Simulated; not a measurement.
# ZrTiO4 (P2_12_12): bands and screening cutoff converge together

Can the band sum of G0W0 be converged at a fixed screening cutoff? A test on ZrTiO4 (P2_12_12).

Method: G0W0 on LDA, plane waves, PAW; PAW set soft_1.

## (1) Set-up

Symmetry: P2_12_12, No. 18, orthorhombic system. Conventional cell: a = 4.743 Å, b = 5.104 Å, c = 5.651 Å, α = 90.00°, β = 90.00°, γ = 90.00°. Nearest to Zr lie 6 O at 2.03 to 2.21 Å. Nearest to Ti lie 6 O at 1.90 to 2.06 Å. Nearest to O lie 2 Ti at 1.90 to 2.02 Å and 1 Zr at 2.21 Å. Nearest to O lie 2 Zr at 2.03 to 2.06 Å and 1 Ti at 2.06 Å. Farther neighbours and most contacts between anions are not listed.

The cell and positions are those that the Materials Project relaxed with its own functionals (PBE, PBE+U or r2SCAN), kept fixed.

## (2) 109 empty bands, screening to 50 eV

G0W0 replaces the xc potential by the self-energy, built once from these orbitals. Only a window of levels is corrected, while the sums run over the empty bands that the input names. This step takes PAW set soft_1 files.

input.yaml

```yaml
crystal:
  lattice:
    - [4.74274337, 0.0, 0.0]
    - [0.0, 5.10380047, 0.0]
    - [0.0, 0.0, 5.65073233]
  atoms:
    - { symbol: Zr, position: [0.0, 0.5, 0.42203222] }
    - { symbol: Zr, position: [0.5, 0.0, 0.57796778] }
    - { symbol: Ti, position: [0.0, 0.0, 0.07107427] }
    - { symbol: Ti, position: [0.5, 0.5, 0.92892573] }
    - { symbol: O, position: [0.73671485, 0.17688986, 0.87517424] }
    - { symbol: O, position: [0.76328515, 0.67688986, 0.12482576] }
    - { symbol: O, position: [0.23671485, 0.32311014, 0.12482576] }
    - { symbol: O, position: [0.26328515, 0.82311014, 0.87517424] }
    - { symbol: O, position: [0.28320287, 0.33981253, 0.64871139] }
    - { symbol: O, position: [0.21679713, 0.83981253, 0.35128861] }
    - { symbol: O, position: [0.78320287, 0.16018747, 0.35128861] }
    - { symbol: O, position: [0.71679713, 0.66018747, 0.64871139] }
kpoints:
  mp_grid: { grid: [2, 2, 2] }
hamiltonian:
  xc: lda
  pseudopotentials: { kind: paw, paw: { folder: soft_1 }, xc_functional: pbe }
scf:
  occupations: { method: fixed }
gw:
  n_empty_bands: 109
  ecut_chi: 50
  qp_bands: [v4, c4]
  qp_kpoints: band_edges
  screening: { model: contour_deformation }
```

The run is started by

```
$ dft run input.yaml --threads 2 --pin off --max-ram 92160MiB --backend cuda --events-out ev --progress --plain --runs-dir out --devices 1 --max-vram 13GiB
```

Numbers of over 12 decimals in the logs are rounded to 6 here.

The log of the run:

```text
GPUs: using 1 of 1 available (devices: 1).
Engine: dft, x86_64-unknown-linux-gnu
Pseudopotentials: kind: paw
Pseudopotential: Zr, paw, valence charge 12, recommended cutoff 420 eV (normal), soft_1/Zr.paw
Pseudopotential: Ti, paw, valence charge 12, recommended cutoff 420 eV (normal), soft_1/Ti.paw
Pseudopotential: O, paw, valence charge 6, recommended cutoff 420 eV (normal), soft_1/O.paw
Functional definition: SPW92
  exchange = slater_x
  correlation = pw_c
device memory: the entry about to start is reckoned to put 1.7 GiB on a device that reports 65.6 GiB free (of which the cap on the GPU budget leaves the run 13.0 GiB)
GPU FFT provider: cuFFT
GPU libraries: cuBLAS 13.8.2, cuFFT 12.4.0, cuSOLVER 12.3.4
Crystal: 12 atoms, lattice volume = 136.782 Å³
Basis set: ecut = 420 eV, 2673 PW (Γ)
Bands: 60, of which v1, the nominal top of the filled ones, is band 48 counted from 1 (47 counted from 0)
Symmetry: 4 space group operations
Space group: P21212 (ITA 18), of the structure as read, at distance tolerance 5.2e-5 Å
k-points: 8
Non-local potential: Zr, projectors of the file, l = 0: 3, l = 1: 2, l = 2: 2, l = 3: 1
Non-local potential: Ti, projectors of the file, l = 0: 3, l = 1: 2, l = 2: 3, l = 3: 1
Non-local potential: O, projectors of the file, l = 0: 2, l = 1: 2, l = 2: 1
PAW form: soft (Blöchl's): semilocal exchange-correlation on the pseudo side does not see the compensation charge
PAW frozen core: Zr, regenerated for the run's functional, and the local potential with it (the file was generated under x = pbe(κ = 0.804, μ = 0.219515), c = pbe(β = 0.066725))
PAW frozen core: Ti, regenerated for the run's functional, and the local potential with it (the file was generated under x = pbe(κ = 0.804, μ = 0.219515), c = pbe(β = 0.066725))
PAW frozen core: O, regenerated for the run's functional, and the local potential with it (the file was generated under x = pbe(κ = 0.804, μ = 0.219515), c = pbe(β = 0.066725))
PAW one-centre angular grid: Zr, 590 points (default); XC on 64 Gauss nodes
PAW one-centre angular grid: Ti, 590 points (default); XC on 64 Gauss nodes
PAW one-centre angular grid: O, 110 points (default); XC on 64 Gauss nodes
Initial density: superposition of atomic densities (chi_scale 0.1, normalization cell, long waves kept (reshape's long-wave potential 0.06 eV rms))
Initial wavefunctions: pseudopotential atomic-orbital guess
GPU buffer pool allocated for 46080 grid points (all kernels)
GPU transforms: local potential and band sums: pruned to the plane-wave sphere, on 32×36×40
Functional: x = slater, c = lda
SCF iter   1: F=—  HF=-17517.770830 eV  |F-HF|=—  |Δ(HF+E_count)|=         —  Δρ=5.67e-2  dr2=4.55e0  ethr=3.10e-3  ⟨swp⟩=3.4  Hψ=1424  notcnv=0  defer=38
preconditioner: auto → Resta (q_TF=auto, 2.572 Å⁻¹)  ε∞=5.3  [insulator: Δε(μ)=2.920 eV  Ē_g=13.421 eV  n_scr=34 (ndim 8)  ℏωp=27.7 eV  f_vac=0.000  ε∞_Penn≈5.3]
SCF iter   2: F=—  HF=-17517.146432 eV  |F-HF|=—  |Δ(HF+E_count)|=   6.24e-1  Δρ=3.27e-2  dr2=1.16e0  ethr=3.10e-3  ⟨swp⟩=2.4  Hψ=828  notcnv=0  defer=47
SCF iter   3: F=—  HF=-17516.979978 eV  |F-HF|=—  |Δ(HF+E_count)|=   1.66e-1  Δρ=1.96e-2  dr2=6.07e-1  ethr=1.21e-3  ⟨swp⟩=2.0  Hψ=676  notcnv=0  defer=49
SCF iter   4: F=—  HF=-17516.874240 eV  |F-HF|=—  |Δ(HF+E_count)|=   1.06e-1  Δρ=6.72e-3  dr2=6.27e-2  ethr=6.32e-4  ⟨swp⟩=2.0  Hψ=751  notcnv=0  defer=59
SCF iter   5: F=—  HF=-17516.866661 eV  |F-HF|=—  |Δ(HF+E_count)|=   7.58e-3  Δρ=2.62e-3  dr2=7.69e-3  ethr=6.53e-5  ⟨swp⟩=2.2  Hψ=685  notcnv=0  defer=80
SCF iter   6: F=—  HF=-17516.866894 eV  |F-HF|=—  |Δ(HF+E_count)|=   2.33e-4  Δρ=6.08e-4  dr2=5.70e-4  ethr=8.01e-6  ⟨swp⟩=2.5  Hψ=729  notcnv=0  defer=80
SCF iter   7: F=—  HF=-17516.866983 eV  |F-HF|=—  |Δ(HF+E_count)|=   8.93e-5  Δρ=1.91e-4  dr2=5.50e-5  ethr=5.94e-7  ⟨swp⟩=2.0  Hψ=625  notcnv=0  defer=80
[...]
k-point 2: bands = [... 44 lower, 8.2187, 8.2187, 8.4812, 8.4812, 11.3928, 11.3928, 12.2346, 12.2346, ... 8 higher]
  k-point 7: bands = [... 44 lower, 7.8894, 7.8894, 7.9188, 7.9188, 11.7864, 11.7864, 11.8253, 11.8253, ... 8 higher]
--- G₀W₀: contour deformation, 6 samples at zero and on the imaginary axis and 1 off it, 8 q-points, 109 empty bands' worth ---
  eigenvalues of the whole cell's RPA ε∞ on this k-mesh (on a slab, of 1 + 4πα/V) = 5.9244, 6.5810, 6.7875; static W/v taken at q = 0 is 0.154538
  bands read: the sum over 157 bands ends inside a degenerate multiplet in 6 slots, whose members it reads at an even weight; the widest, k=2: bands 157 to 158 (counted from 1) at 1/2 each
  gw.qp_kpoints: band_edges: 8 of 8 stored k-points solved, in 1 pass; an edge of the gap read off the rows below is read off those points alone
  `?` marks the rows in doubt; gw_qp.tsv's column doubts and the gw_qp event give each row's grounds
    ik  band        ε_KS         Σx   Σc(E_QP)       V_xc       Z   E_QP_lin       E_QP  E_QP is
     0    45      8.1738   -25.8516     4.7995   -21.2349  0.7372     8.3560     8.3566  root
     0    46      8.3120   -25.6281     5.0136   -20.6759  0.7344     8.3733     8.3734  root
     0    47      8.5797   -25.8278     5.1201   -20.7612  0.7380     8.6332     8.6333  root
     0    48      8.6319   -25.7071     4.9317   -20.9337  0.7295     8.7896     8.7901  root
     0    49     11.2934   -13.2612    -6.8229   -22.2356  0.7245    13.5862    13.4450  root ?
     0    50     11.6139   -13.7267    -6.6400   -22.4512  0.7200    13.8432    13.6984  root ?
     0    51     11.6778   -13.5824    -6.2754   -21.9230  0.7297    13.8685    13.7430  root ?
     0    52     12.1843   -14.4348    -6.7557   -23.2319  0.7069    14.3979    14.2257  root ?
     1    45      7.7204   -26.2409     5.1865   -21.0992  0.7366     7.7651     7.7652  root
     1    46      7.7817   -25.3013     4.9731   -20.4572  0.7260     7.9104     7.9107  root
     1    47      8.4861   -25.6357     5.0334   -20.7167  0.7280     8.6002     8.6005  root
     1    48      8.5785   -25.8245     5.0127   -20.8956  0.7368     8.6621     8.6623  root
     1    49     11.3696   -13.3989    -6.7968   -22.3356  0.7229    13.6516    13.5095  root ?
     1    50     11.8181   -14.3805    -6.5771   -23.0167  0.7133    14.0343    13.8772  root ?
     1    51     11.9626   -14.3339    -6.2972   -22.6970  0.7214    14.1652    14.0285  root ?
     1    52     12.1276   -13.5191    -6.5061   -22.0772  0.7216    14.3232    14.1796  root ?
     2    45      8.2187   -25.3067     4.7828   -20.6908  0.7307     8.3850     8.3855  root
     2    46      8.2187   -25.3067     4.7828   -20.6908  0.7307     8.3850     8.3855  root
     2    47      8.4812   -25.7873     5.0474   -20.8261  0.7347     8.5673     8.5675  root
     2    48      8.4812   -25.7873     5.0474   -20.8261  0.7347     8.5673     8.5675  root
     2    49     11.3928   -13.3321    -6.4980   -21.9007  0.7272    13.5902    13.4633  root ?
     2    50     11.3928   -13.3321    -6.4980   -21.9007  0.7272    13.5902    13.4633  root ?
     2    51     12.2346   -14.1735    -6.5796   -22.7997  0.7125    14.4421    14.2811  root ?
     2    52     12.2346   -14.1735    -6.5796   -22.7997  0.7125    14.4421    14.2811  root ?
     3    45      8.1828   -25.3677     5.0297   -20.3986  0.7307     8.2433     8.2434  root
     3    46      8.1828   -25.3677     5.0297   -20.3986  0.7307     8.2433     8.2434  root
[...]
3    49     11.5198   -13.7378    -6.5540   -22.3731  0.7215    13.7376    13.6010  root ?
     3    50     11.5198   -13.7378    -6.5540   -22.3731  0.7215    13.7376    13.6010  root ?
[...]
6    48      8.2929   -25.6760     5.0859   -20.6661  0.7319     8.3688     8.3690  root
[...]
6    52     11.9019   -13.7222    -6.5328   -22.3394  0.7225    14.1269    13.9864  root ?
     7    45      7.8894   -25.4648     4.9727   -20.5803  0.7300     7.9775     7.9777  root
     7    46      7.8894   -25.4648     4.9727   -20.5803  0.7300     7.9775     7.9777  root
     7    47      7.9188   -25.1897     5.0498   -20.2084  0.7264     7.9873     7.9874  root
     7    48      7.9188   -25.1897     5.0498   -20.2084  0.7264     7.9873     7.9874  root
     7    49     11.7864   -13.7080    -6.7564   -22.5345  0.7171    14.0130    13.8564  root ?
     7    50     11.7864   -13.7080    -6.7564   -22.5345  0.7171    14.0130    13.8564  root ?
     7    51     11.8253   -13.6414    -6.5154   -22.2203  0.7221    14.0358    13.8888  root ?
     7    52     11.8253   -13.6414    -6.5154   -22.2203  0.7221    14.0358    13.8888  root ?
[key lines of the parts left out:]
SCF converged after 10 iterations
Free energy (F): -17516.866995 eV
Fermi energy:    8.631895 eV
```

Run time: 11 s. Hardware: 1 × NVIDIA H100 80GB HBM3 (shared by 6 runs) with 2 threads of AMD EPYC 7R13 (Zen 3), shared host; peak memory 1.2 GiB; 8.5 s of CPU time.

In the SCF lines HF is the Harris–Foulkes energy and dr2 the Hartree energy of the density residual, in eV; the loop may stop once dr2 is under the threshold and the program's other checks hold. Hψ counts applications of the Hamiltonian.

Numbers from this step:

- bands summed: 157
- RPA ε∞ on this mesh (eigenvalues): 5.924, 6.581, 6.787
- plane waves in the screening matrix: 111
- q-points in the mesh: 8
- G0W0 gap on the mesh: 4.655 eV
- k of the valence top: 0, 0, 0
- k of the conduction bottom: 0, 0, 0
- starting gap on the mesh: 2.662 eV
- Z at the valence top: 0.7295
- Z at the conduction bottom: 0.7245
- least direct G0W0 gap on the computed points: 4.655 eV

The gap on the mesh goes from 2.66 eV to 4.65 eV, a correction of +1.99 eV. The program marks an edge row as in doubt. Between the two edge states, bare exchange in place of the xc potential would open the gap by 13.75 eV, and correlation takes back 11.75 eV.

## (3) 570 empty bands, screening to 50 eV

input.yaml, as its differences from that of step 2:

```diff
@@ -26,3 +26,3 @@
 gw:
-  n_empty_bands: 109
+  n_empty_bands: 570
   ecut_chi: 50
```

The log of the run:

```text
GPUs: using 1 of 1 available (devices: 1).
[...]
GPU FFT provider: cuFFT
GPU libraries: cuBLAS 13.8.2, cuFFT 12.4.0, cuSOLVER 12.3.4
Crystal: 12 atoms, lattice volume = 136.782 Å³
Basis set: ecut = 420 eV, 2673 PW (Γ)
Bands: 60, of which v1, the nominal top of the filled ones, is band 48 counted from 1 (47 counted from 0)
Symmetry: 4 space group operations
[...]
k-points: 8
[...]
6    50     11.8055   -13.6087    -7.1066   -22.4919  0.7181    13.6820    13.5819  root ?
[...]
7    49     11.7864   -13.7080    -7.0528   -22.5345  0.7183    13.6586    13.5600  root
     7    50     11.7864   -13.7080    -7.0528   -22.5345  0.7183    13.6586    13.5600  root
     7    51     11.8253   -13.6414    -6.8193   -22.2203  0.7232    13.6759    13.5849  root
     7    52     11.8253   -13.6414    -6.8193   -22.2203  0.7232    13.6759    13.5849  root
[key lines of the parts left out:]
SCF converged after 10 iterations
Free energy (F): -17516.866995 eV
Fermi energy:    8.631895 eV
```

Elapsed: 22 s, on 1 × NVIDIA H100 80GB HBM3 (shared by 6 runs) with 2 threads; peak memory 1.5 GiB; 32 s of CPU time.

This step gave:

```yaml
bands_summed: 618
rpa_eps_infinity_on_this_mesh_eigenvalues: 5.938, 6.596, 6.804
plane_waves_in_the_screening_matrix: 111
g0w0_gap_on_the_mesh: 4.579 eV
k_of_the_valence_top: 0, 0, 0
k_of_the_conduction_bottom: 0, 0, 0
starting_gap_on_the_mesh: 2.662 eV
least_direct_g0w0_gap_on_the_computed_points: 4.579 eV
```

Against the run with 2×2×2 mesh, 109 empty bands, screening to 50 eV, PAW set soft_1 files, the gap moves by −0.08 eV.

## (4) 310 empty bands, screening to 100 eV

Bands and screening cutoff are moved together, since each hides the error of the other.

input.yaml, as its differences from that of step 3:

```diff
@@ -26,4 +26,4 @@
 gw:
-  n_empty_bands: 570
-  ecut_chi: 50
+  n_empty_bands: 310
+  ecut_chi: 100
   qp_bands: [v4, c4]
```

The log of the run:

```text
GPUs: using 1 of 1 available (devices: 1).
[...]
GPU FFT provider: cuFFT
GPU libraries: cuBLAS 13.8.2, cuFFT 12.4.0, cuSOLVER 12.3.4
Crystal: 12 atoms, lattice volume = 136.782 Å³
Basis set: ecut = 420 eV, 2673 PW (Γ)
Bands: 60, of which v1, the nominal top of the filled ones, is band 48 counted from 1 (47 counted from 0)
Symmetry: 4 space group operations
[...]
k-points: 8
[...]
0    52     12.1843   -14.4348    -7.1760   -23.2319  0.6991    13.8982    13.8055  root
[...]
7    49     11.7864   -13.7080    -7.1889   -22.5345  0.7099    13.5061    13.4239  root
     7    50     11.7864   -13.7080    -7.1889   -22.5345  0.7099    13.5061    13.4239  root
     7    51     11.8253   -13.6414    -6.9511   -22.2203  0.7155    13.5286    13.4531  root
     7    52     11.8253   -13.6414    -6.9511   -22.2203  0.7155    13.5286    13.4531  root
[key lines of the parts left out:]
SCF converged after 10 iterations
Free energy (F): -17516.866995 eV
Fermi energy:    8.631895 eV
```

It took 16 s on 1 × NVIDIA H100 80GB HBM3 (shared by 6 runs) with 2 threads; peak memory 1.4 GiB.

The G0W0 gap on the mesh is 4.425 eV.

## (5) 1613 empty bands, screening to 100 eV

input.yaml, as its differences from that of step 4:

```diff
@@ -26,3 +26,3 @@
 gw:
-  n_empty_bands: 310
+  n_empty_bands: 1613
   ecut_chi: 100
```

The log of the run:

```text
GPUs: using 1 of 1 available (devices: 1).
[...]
GPU FFT provider: cuFFT
GPU libraries: cuBLAS 13.8.2, cuFFT 12.4.0, cuSOLVER 12.3.4
Crystal: 12 atoms, lattice volume = 136.782 Å³
Basis set: ecut = 420 eV, 2673 PW (Γ)
Bands: 60, of which v1, the nominal top of the filled ones, is band 48 counted from 1 (47 counted from 0)
Symmetry: 4 space group operations
[...]
k-points: 8
[...]
0    52     12.1843   -14.4348    -7.3742   -23.2319  0.6991    13.6719    13.6072  root
[...]
7    49     11.7864   -13.7080    -7.3900   -22.5345  0.7099    13.2813    13.2229  root
     7    50     11.7864   -13.7080    -7.3900   -22.5345  0.7099    13.2813    13.2229  root
     7    51     11.8253   -13.6414    -7.1532   -22.2203  0.7154    13.3048    13.2511  root
     7    52     11.8253   -13.6414    -7.1532   -22.2203  0.7154    13.3048    13.2511  root
[key lines of the parts left out:]
SCF converged after 10 iterations
Free energy (F): -17516.866995 eV
Fermi energy:    8.631895 eV
```

Run time: 69 s. Hardware: 1 × NVIDIA H100 80GB HBM3 (shared by 6 runs) with 2 threads; peak memory 2.8 GiB; 1.7 min of CPU time.

The G0W0 gap on the mesh is 4.386 eV.

## (6) 109 empty bands, screening to 150 eV

input.yaml, as its differences from that of step 5:

```diff
@@ -26,4 +26,4 @@
 gw:
-  n_empty_bands: 1613
-  ecut_chi: 100
+  n_empty_bands: 109
+  ecut_chi: 150
   qp_bands: [v4, c4]
```

The log of the run:

```text
GPUs: using 1 of 1 available (devices: 1).
[...]
GPU FFT provider: cuFFT
GPU libraries: cuBLAS 13.8.2, cuFFT 12.4.0, cuSOLVER 12.3.4
Crystal: 12 atoms, lattice volume = 136.782 Å³
Basis set: ecut = 420 eV, 2673 PW (Γ)
Bands: 60, of which v1, the nominal top of the filled ones, is band 48 counted from 1 (47 counted from 0)
Symmetry: 4 space group operations
[...]
k-points: 8
[...]
7    48      7.9188   -25.1897     5.1829   -20.2084  0.7143     8.1196     8.1204  root
     7    49     11.7864   -13.7080    -6.8108   -22.5345  0.7057    13.9545    13.8020  root ?
     7    50     11.7864   -13.7080    -6.8108   -22.5345  0.7057    13.9545    13.8020  root ?
     7    51     11.8253   -13.6414    -6.5602   -22.2203  0.7119    13.9855    13.8440  root ?
     7    52     11.8253   -13.6414    -6.5602   -22.2203  0.7119    13.9855    13.8440  root ?
[key lines of the parts left out:]
SCF converged after 10 iterations
Free energy (F): -17516.866995 eV
Fermi energy:    8.631895 eV
```

The job ended after 13 s (1 × NVIDIA H100 80GB HBM3 (shared by 6 runs) with 2 threads; peak memory 1.5 GiB; 16 s of CPU time).

The G0W0 gap on the mesh is 4.476 eV.

(Continued in part 2 of 2.)

[Paths, hosts, dates, memory and timing lines, banners, echoed tables and standing remarks are left out of the program output.]

[Logs are printed without paths, hosts, clocks, repeated set-up lines and the standing remarks that a program may print on its own settings, such as how far it seeks lower states.]

[Runs of the session that timed out or met a known fault of the program may be left out.]

[Cells called generated may have been cut or substituted from an entry of the Crystallography Open Database or the Materials Project.]

[Hosts, paths, dates, database ids (printed as entryN), source tags and the programs' standing remarks are cut or masked in the printed files.]
